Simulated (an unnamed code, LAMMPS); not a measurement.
# How settings change the result for amorphous Si (128 atoms)

One fixed geometry of amorphous Si (128 atoms) is solved on a ladder of settings. A setting counts as converged where the r.m.s. difference of forces stays under 1 % of the r.m.s. force.

Method: Kohn-Sham DFT, PBE, PAW (set soft_2), plane waves, in the unnamed code.

**Experiments to compare with.** Si-Si coordination number quoted from the high-resolution X-ray diffraction study of Laaziri et al (as quoted in “Relationship between diffraction peak, network topology, and amorphous-forming ability in silicon and silica”, 2021, PMC8590056): number of Si about Si 3.9.

## 1. The structure

The cell holds 128 atoms: 128 Si. Its edges and angles: a = 13.705 Å, b = 13.705 Å, c = 13.705 Å, α = 90.0°, β = 90.0°, γ = 90.0°. 128 atoms (128 Si) placed at random at 2.32 g/cm³, melted at 2500 K for 10 ps at fixed volume with the EDIP (Justo, Bazant, Kaxiras, Bulatov and Yip, Phys. Rev. B 58, 2539 (1998)). Quenched from 2500 K to 500 K at 50 K/ps and fixed volume, held 5 ps.

Limits known from the start: The quench rate of 50 K/ps is orders of magnitude faster than experiment, which tends to freeze in extra defects. The network of bonds at the start is that of the classical potential that made the cell, and needn't be the one that DFT or experiment would give. The Brillouin zone is sampled at Γ only, in a cell whose shortest periodic width is 14 Å.

## 2. Making the structure

A classical potential supplies the starting structure, since it reaches far longer times than DFT.

This step: classical MD, EDIP (Justo, Bazant, Kaxiras, Bulatov and Yip, Phys. Rev. B 58, 2539 (1998)) (LAMMPS 22 Jul 2025 - Update 4).

Input file in.lmp:

```
# melt-quench of Si128
units metal
atom_style atomic
boundary p p p
region box block 0 13.7050 0 13.7050 0 13.7050
create_box 1 box
mass 1 28.0850   # Si
create_atoms 1 random 128 12701 NULL overlap 1.96 maxtry 2000
pair_style edip
pair_coeff * * Si.edip Si
neigh_modify delay 0 every 1 check yes
thermo_style custom step time temp pe press density
thermo_modify norm yes
timestep 0.001
thermo 100
min_style cg
minimize 1e-4 1e-4 200 2000
reset_timestep 0
velocity all create 2500 12702 mom yes dist gaussian
fix lim all nve/limit 0.05
fix lan all langevin 2500 2500 0.1 12703 zero yes
thermo 500
run 1000 post no
unfix lim
unfix lan
thermo 1666
fix md all nvt temp 2500 2500 0.1
run 10000 post no
unfix md
thermo 4000
fix md all nvt temp 2500 500 0.1
run 40000 post no
unfix md
thermo 2500
fix md all nvt temp 500 500 0.1
run 5000 post no
unfix md
write_dump all custom glass.dump id type xs ys zs modify sort id
```

Launch:

```console
> lmp -in in.lmp -log none -nocite
```

Numbers of over 12 decimals in the logs are rounded to 6 here.

Output:

```text
LAMMPS (22 Jul 2025 - Update 4)
Created orthogonal box = (0 0 0) to (13.705 13.705 13.705)
Created 128 atoms
   Step          Time           Temp          PotEng         Press         Density
         0   0              0             -3.026512       44942.958      2.3189764
        50   0.05           0             -4.1314603      4283.327       2.3189764
Minimization stats:
  Stopping criterion = energy tolerance
  Energy initial, next-to-last, final =
      -3.0265120223542  -4.13105754049973  -4.13146033178987
  Force two-norm initial, final = 60.316519 1.3522609
  Iterations, force evaluations = 50 75
   Step          Time           Temp          PotEng         Press         Density
         0   0              2500          -4.1314603      21312.374      2.3189764
       500   0.5            2398.6335     -3.8803711      20582.646      2.3189764
      1000   1              2774.7716     -3.845194       34559.028      2.3189764
   Step          Time           Temp          PotEng         Press         Density
      1000   1              2774.7716     -3.845194       34559.028      2.3189764
      1666   1.666          2463.9768     -3.8428331      17681.436      2.3189764
      3332   3.332          3024.804      -3.8967358      9633.9215      2.3189764
      4998   4.998          2629.7001     -3.9179484      40221.092      2.3189764
      6664   6.664          2583.5044     -3.8567832      31200.036      2.3189764
      8330   8.33           2449.7099     -3.8737152      23236.313      2.3189764
      9996   9.996          2324.7534     -3.8583047      34864.237      2.3189764
[... 1 line left out ...]
   Step          Time           Temp          PotEng         Press         Density
[... 12 lines left out ...]
   Step          Time           Temp          PotEng         Press         Density
     51000   51             521.04734     -4.2907592     -1943.2685      2.3189764
     52500   52.5           414.4309      -4.3053156      4586.6804      2.3189764
     55000   55             457.63684     -4.3097872      4223.0111      2.3189764
     56000   56             592.96513     -4.3052519      6490.797       2.3189764
```

## 3. Plane-wave single point

This run is the reference for what follows, at a cutoff of 420 eV.

Input file input.yaml:

```yaml
crystal:
  lattice:
    - [13.705, 0.0, 0.0]
    - [0.0, 13.705, 0.0]
    - [0.0, 0.0, 13.705]
  atoms:
    - { symbol: Si, position: [0.64363, 0.03679, 0.83087] }
    - { symbol: Si, position: [0.31126, 0.33351, 0.90219] }
    - { symbol: Si, position: [0.92082, 0.73445, 0.53995] }
    - { symbol: Si, position: [0.69073, 0.57561, 0.53919] }
    - { symbol: Si, position: [0.94696, 0.63746, 0.85501] }
    - { symbol: Si, position: [0.22014, 0.76904, 0.75426] }
    - { symbol: Si, position: [0.37674, 0.80314, 0.54075] }
    - { symbol: Si, position: [0.74041, 0.49779, 0.97593] }
    - { symbol: Si, position: [0.5579, 0.81417, 0.68582] }
    - { symbol: Si, position: [0.33808, 0.98058, 0.31366] }
    - { symbol: Si, position: [0.25082, 0.17469, 0.96185] }
    - { symbol: Si, position: [0.73913, 0.80028, 0.70597] }
    - { symbol: Si, position: [0.98513, 0.80323, 0.38473] }
    - { symbol: Si, position: [0.93301, 0.29331, 0.50762] }
    - { symbol: Si, position: [0.77762, 0.37925, 0.26876] }
    - { symbol: Si, position: [0.23629, 0.3954, 0.62278] }
    - { symbol: Si, position: [0.57409, 0.83904, 0.96857] }
    - { symbol: Si, position: [0.73765, 0.47945, 0.40223] }
    - { symbol: Si, position: [0.01178, 0.51827, 0.11474] }
    - { symbol: Si, position: [0.48006, 0.85916, 0.11033] }
    - { symbol: Si, position: [0.48624, 0.78495, 0.835] }
    - { symbol: Si, position: [0.91492, 0.38388, 0.78502] }
    - { symbol: Si, position: [0.71416, 0.51193, 0.70015] }
    - { symbol: Si, position: [0.8587, 0.00064, 0.52385] }
    - { symbol: Si, position: [0.1102, 0.29105, 0.09745] }
    - { symbol: Si, position: [0.28295, 0.35808, 0.45729] }
    - { symbol: Si, position: [0.13439, 0.15862, 0.68884] }
    - { symbol: Si, position: [0.28041, 0.23067, 0.63944] }
    - { symbol: Si, position: [0.97476, 0.57324, 0.57171] }
    - { symbol: Si, position: [0.33442, 0.13104, 0.41001] }
    - { symbol: Si, position: [0.07794, 0.64653, 0.19873] }
    - { symbol: Si, position: [0.27384, 0.90468, 0.64465] }
    [... 90 atom lines left out ...]
    - { symbol: Si, position: [0.06872, 0.18691, 0.52148] }
    - { symbol: Si, position: [0.84039, 0.23733, 0.36714] }
    - { symbol: Si, position: [0.53389, 0.00815, 0.9623] }
    - { symbol: Si, position: [0.38453, 0.16703, 0.07306] }
    - { symbol: Si, position: [0.67066, 0.55878, 0.25397] }
    - { symbol: Si, position: [0.22056, 0.57022, 0.26668] }
kpoints:
  mp_grid: { grid: [1, 1, 1] }
hamiltonian:
  xc: pbe
scf:
  occupations: { method: gaussian, width: 0.025 }
output:
  forces: true
  stress: true
  populations: true
  dos:
    method: { smearing: { sigma: 0.08 } }
    de: 0.1
    projected: { site_lists: { Si: [Si] } }
  eigenvalues: true
  write_density: true
  write_potential: true
  volumetric_format: npy
```

Launch:

```console
> dft run input.yaml --threads 4 --pin off --max-ram 8192MiB --backend cpu --events-out ev --progress --plain --runs-dir out
```

Output:

```text
Engine: dft, aarch64-unknown-linux-gnu
Pseudopotentials: kind: paw
Pseudopotential: Si, paw, valence charge 4, recommended cutoff 420 eV (normal), Si.paw
[... 5 lines on functional and potentials left out ...]
Crystal: 128 atoms, lattice volume = 2574.169 Å³
Basis set: ecut = 420 eV, 50301 PW (Γ), exchange–correlation on 192×192×192 points (8 copies of the dense FFT grid, shifted against one another)
Bands: 384, of which v1, the nominal top of the filled ones, is band 256 counted from 1 (255 counted from 0)
Symmetry: 1 space group operations
Space group: P1 (ITA 1), of the structure as read, at distance tolerance 1.4e-4 Å
k-points: 1
[... 3 lines on functional and potentials left out ...]
Initial density: superposition of atomic densities (neutral atoms: chi_scale 0, normalization atom), corrected by the library's trained network
Initial wavefunctions: pseudopotential atomic-orbital guess
Functional: x = pbe(κ = 0.804, μ = 0.219515), c = pbe(β = 0.066725)
SCF iter   1: F=—  HF=-81332.955153 eV  |F-HF|=—  |Δ(HF+E_count)|=         —  Δρ=3.93e-3  dr2=1.21e0  ethr=1.77e-3  ⟨swp⟩=6.0  Hψ=1791  notcnv=0  defer=57
preconditioner: auto → Resta (q_TF=auto, 2.084 Å⁻¹)  ε∞=6.0  [insulator: Δε(μ)=0.095 eV  Ē_g=7.419 eV  σ=0.025 eV  W_gap=0.99  n_scr=388 (ndim 8)  ℏωp=16.6 eV  f_vac=0.004  D(μ)=3.16/eV (n_scr^D=6)  ε∞_Penn≈6.0]
SCF iter   2: F=—  HF=-81332.820382 eV  |F-HF|=—  |Δ(HF+E_count)|=   1.35e-1  Δρ=2.07e-3  dr2=2.03e-1  ethr=2.37e-4  ⟨swp⟩=2.0  Hψ=443  notcnv=0  defer=94
SCF iter   3: F=—  HF=-81332.795601 eV  |F-HF|=—  |Δ(HF+E_count)|=   2.48e-2  Δρ=4.55e-4  dr2=1.18e-2  ethr=3.96e-5  ⟨swp⟩=3.0  Hψ=540  notcnv=0  defer=112
SCF iter   4: F=—  HF=-81332.796818 eV  |F-HF|=—  |Δ(HF+E_count)|=   1.22e-3  Δρ=1.51e-4  dr2=1.45e-3  ethr=2.30e-6  ⟨swp⟩=2.0  Hψ=343  notcnv=0  defer=112
SCF iter   5: F=—  HF=-81332.797372 eV  |F-HF|=—  |Δ(HF+E_count)|=   5.55e-4  Δρ=4.42e-5  dr2=2.35e-4  ethr=2.84e-7  ⟨swp⟩=3.0  Hψ=528  notcnv=0  defer=112
SCF iter   6: F=—  HF=-81332.797504 eV  |F-HF|=—  |Δ(HF+E_count)|=   1.32e-4  Δρ=1.71e-5  dr2=3.21e-5  ethr=4.59e-8  ⟨swp⟩=2.0  Hψ=395  notcnv=0  defer=112
SCF iter   7: F=—  HF=-81332.797121 eV  |F-HF|=—  |Δ(HF+E_count)|=   3.83e-4  Δρ=6.30e-6  dr2=4.37e-6  ethr=6.26e-9  ⟨swp⟩=3.0  Hψ=765  notcnv=0  defer=112
SCF iter   8: F=—  HF=-81332.797123 eV  |F-HF|=—  |Δ(HF+E_count)|=   2.81e-6  Δρ=2.10e-6  dr2=5.69e-7  ethr=8.53e-10  ⟨swp⟩=2.0  Hψ=443  notcnv=0  defer=112
SCF iter   9: F=-81332.797124 eV  HF=-81332.797124 eV  |F-HF|=1.92e-8  |Δ(HF+E_count)|=   3.96e-7  Δρ=8.67e-7  dr2=9.62e-8  ethr=1.95e-11  ⟨swp⟩=24.0  Hψ=3606  notcnv=0
SCF 1 converged in 9 iterations: F = -81332.797124 eV  dr2 = 9.62e-8
  greatest PAW one-centre occupation: 0.695 electrons in one spin orbital (limit 2), on the Si atom at site 80 (counted from 0), in its partial waves of l = 0
SCF converged after 9 iterations
Free energy (F): -81332.797124 eV
Harris-Foulkes:  -81332.797124 eV  (|F-HF|=1.92e-8)
Internal energy: -81332.790962 eV  (E = F + TS)
E sigma→0 (E₀):  -81332.794043 eV
Entropy (-TS):   -0.006162 eV (-0.048 meV/atom)
Fermi energy:    6.457322 eV
--- Per-component energies (eV) ---
  E_band       = 613.776113
  E_kinetic    = 5097.491867
  E_local      = -4392.179092  (includes V_loc(G=0)·N_el)
  E_nonlocal   = 3300.721072
  E_hartree    = 1424.525406
  E_xc         = -7042.420563
  E_vxc        = -5952.852320  (∫ρ·V_xc dr)
  E_paw        = -65605.168981  (= ΣΔE_a)
  E_vpaw       = -288.455847  (= ΣTr[D̂ρ^β])
  E_aug_tail   = 0.000836  (compensation charges beyond the density's cutoff)
  E_ewald      = -14115.761507
  E_smearing   = -0.006162  (= −TS)
  E_closure    = -0.000000  (closes the sum)
  Σ components = -81332.797124   (vs F -81332.797124, Δ=0.00e0)
--- Forces (eV/Å), atoms counted from 1 ---
  atom   1  Si    -0.03780963    -0.30543450    -0.26321200
  atom   2  Si    -0.23807912     0.38315873     0.10485787
  atom   3  Si     0.44638665     0.34665494    -0.24544415
  atom   4  Si    -1.24706998     0.23875149    -0.03174229
  atom   5  Si    -0.21404093    -0.02087976    -0.62133025
  atom   6  Si     0.33268290    -0.32188982     0.21720470
  atom   7  Si     0.60512031    -0.34734172    -0.03439844
  atom   8  Si     0.37607285     0.17280439     0.92979365
  atom   9  Si     1.63762683    -0.09686020    -0.43486782
  atom  10  Si    -0.91371736     0.35821850     0.30809417
  atom  11  Si     0.13462732     0.69727314     0.48272967
  atom  12  Si    -1.36340368    -0.73451189     0.19618292
  atom  13  Si    -1.33495937    -0.72122765     0.21217178
  atom  14  Si     0.05844801    -0.22701081     0.44160587
[...]
atom 127  Si    -0.52358164     0.88309581     0.48779075
  atom 128  Si     0.12964894     0.14304830     0.35161564
  max |Σ_I F_I| component: 2.91e-5 eV/Å
--- Stress (GPa, compression-positive) ---
       -0.568675      -1.145333       0.600249
       -1.145333      -0.569034       1.220113
        0.600249       1.220113       0.170972
  P = ⅓ Tr σ = -0.3222 GPa (-3.222 kbar)
--- Band table (eV) ---
  k-point 0: bands = ["-6.1613", "-5.7679", "-5.6869", "-5.5561", [... 368 levels ...], "10.0865", "10.1162", "10.1275", "10.1660", "10.1742", "10.2200", "10.2335", "10.2508", "10.3036", "10.3151", "10.3319", "10.3451"]
--- Löwdin populations: 128 sites ---
  site symbol       q [e]
     0     Si      3.9795
     1     Si      3.9589
     2     Si      3.8991
[...]
127     Si      3.9251
  spilling = 0.013200 (of n_electrons = 512.000000)
```

Elapsed: 48 s, on 4 threads of Arm Neoverse V1, shared host; peak memory 2.9 GiB.

Read from the output:

* free energy: -81332.7971 eV
* free energy per atom: -635.4125 eV/atom
* SCF cycles: 9
* pressure: -0.3222 GPa
* r.m.s. force component: 0.5391 eV/Å
* longest force: 1.697 eV/Å
* Fermi energy: 6.457 eV
* levels partly filled by over 2 per cent: 2
* spilling of the projection: 0.0132

The r.m.s. force component of 0.54 eV/Å and the pressure of -0.32 GPa set the scale for the differences below.

## 4. Functional HSE06

HSE06 mixes in a quarter of exact exchange at short range, which counters self-interaction, at a higher cost.

This step: Kohn-Sham DFT, HSE06, PAW (set soft_2), plane waves (unnamed code).

input.yaml: that of step 3 with these lines changed.

```diff
@@ -10,3 +10,3 @@
 hamiltonian:
-  xc: pbe
+  xc: hse06
 scf:
@@ -22,4 +22 @@
   eigenvalues: true
-  write_density: true
-  write_potential: true
-  volumetric_format: npy
```

Output:

```text
Warning: output.stress: scf.convergence.dr2_threshold = 1e-7 eV (the SCF's general default) is looser than the 1.6e-9 eV advised for a printed stress (1e-10 eV for each atom of the cell: 128, of which 16 are counted). What an SCF threshold leaves in a stress goes as its square root, and in the free energy as the threshold itself, and one threshold admits the most on a small cell: [...]
Warning: output.stress: scf.exx.energy_threshold = 1e-6 eV is looser than the 1.6e-7 eV advised for a stress under a hybrid functional (1e-8 eV for each atom of the cell: 128, of which 16 are counted). Every SCF of the exchange loop can meet its threshold on dr2 while the loop round them stops early: [...]
Engine: dft, aarch64-unknown-linux-gnu
Pseudopotentials: kind: paw
Pseudopotential: Si, paw, valence charge 4, recommended cutoff 420 eV (normal), Si.paw
[... 5 lines on functional and potentials left out ...]
Error: memory limit exceeded: the `exchange build` phase needs 10.33 GiB against the run's memory maximum of 8.00 GiB (the exchange builds sum over pairs of orbitals there, since a memory limit declined their separable form; under a limit of 8.46 GiB or more they keep it and this SCF can start, though a later check can ask for more); [...]
with nothing else changed it takes a maximum of at least 8.46 GiB: --max-ram 8.46GiB where that set the maximum, else more of the term that did, and with no share typed, where 8.46 GiB is over 0.8 of the host's memory or its container's limit, [...]
```

It took 32 s on 4 threads; peak memory 0.34 GiB.

The run ended with an error.

The program's message: “Error: memory limit exceeded: the `exchange build` phase needs 10.33 GiB against the run's memory maximum of 8.00 GiB (the exchange builds sum over pairs of orbitals there, since a memory limit declin …”

The refusal is over memory: the job needs 10.33 GiB where 8.00 GiB were allowed.

## 5. Functional HSE06

After the refusal for memory the run is tried again with basis.xc_grid typed, in the hope of saving memory. Against the reference, the functional becomes HSE06 and the exchange-correlation grid changes.

input.yaml: that of step 4 with these lines changed.

```diff
@@ -22 +22,3 @@
   eigenvalues: true
+basis:
+  xc_grid: 1
```

Output:

```text
Warning: output.stress: scf.convergence.dr2_threshold = 1e-7 eV (the SCF's general default) is looser than the 1.6e-9 eV advised for a printed stress (1e-10 eV for each atom of the cell: 128, of which 16 are counted). What an SCF threshold leaves in a stress goes as its square root, and in the free energy as the threshold itself, and one threshold admits the most on a small cell: [...]
Warning: output.stress: scf.exx.energy_threshold = 1e-6 eV is looser than the 1.6e-7 eV advised for a stress under a hybrid functional (1e-8 eV for each atom of the cell: 128, of which 16 are counted). Every SCF of the exchange loop can meet its threshold on dr2 while the loop round them stops early: [...]
Engine: dft, aarch64-unknown-linux-gnu
Pseudopotentials: kind: paw
Pseudopotential: Si, paw, valence charge 4, recommended cutoff 420 eV (normal), Si.paw
[... 5 lines on functional and potentials left out ...]
Error: memory limit exceeded: the `exchange build` phase needs 10.18 GiB against the run's memory maximum of 8.00 GiB (the exchange builds sum over pairs of orbitals there, since a memory limit declined their separable form; under a limit of 8.30 GiB or more they keep it and this SCF can start, though a later check can ask for more); [...]
with nothing else changed it takes a maximum of at least 8.30 GiB: --max-ram 8.30GiB where that set the maximum, else more of the term that did, and with no share typed, where 8.30 GiB is over 0.8 of the host's memory or its container's limit, [...]
```

It took 32 s on 4 threads; peak memory 0.35 GiB.

The run ended with an error.

The program's message: “Error: memory limit exceeded: the `exchange build` phase needs 10.18 GiB against the run's memory maximum of 8.00 GiB (the exchange builds sum over pairs of orbitals there, since a memory limit declin …”

The refusal is over memory: the job needs 10.18 GiB where 8.00 GiB were allowed.

(Part 1 of 3 ends here.)

[Logs are printed without paths, hosts, clocks, repeated set-up lines and the standing remarks that a program may print on its own settings, such as how far it seeks lower states.]

[Hosts, paths, dates, database ids (printed as entryN), source tags and the programs' standing remarks are cut or masked in the printed files.]
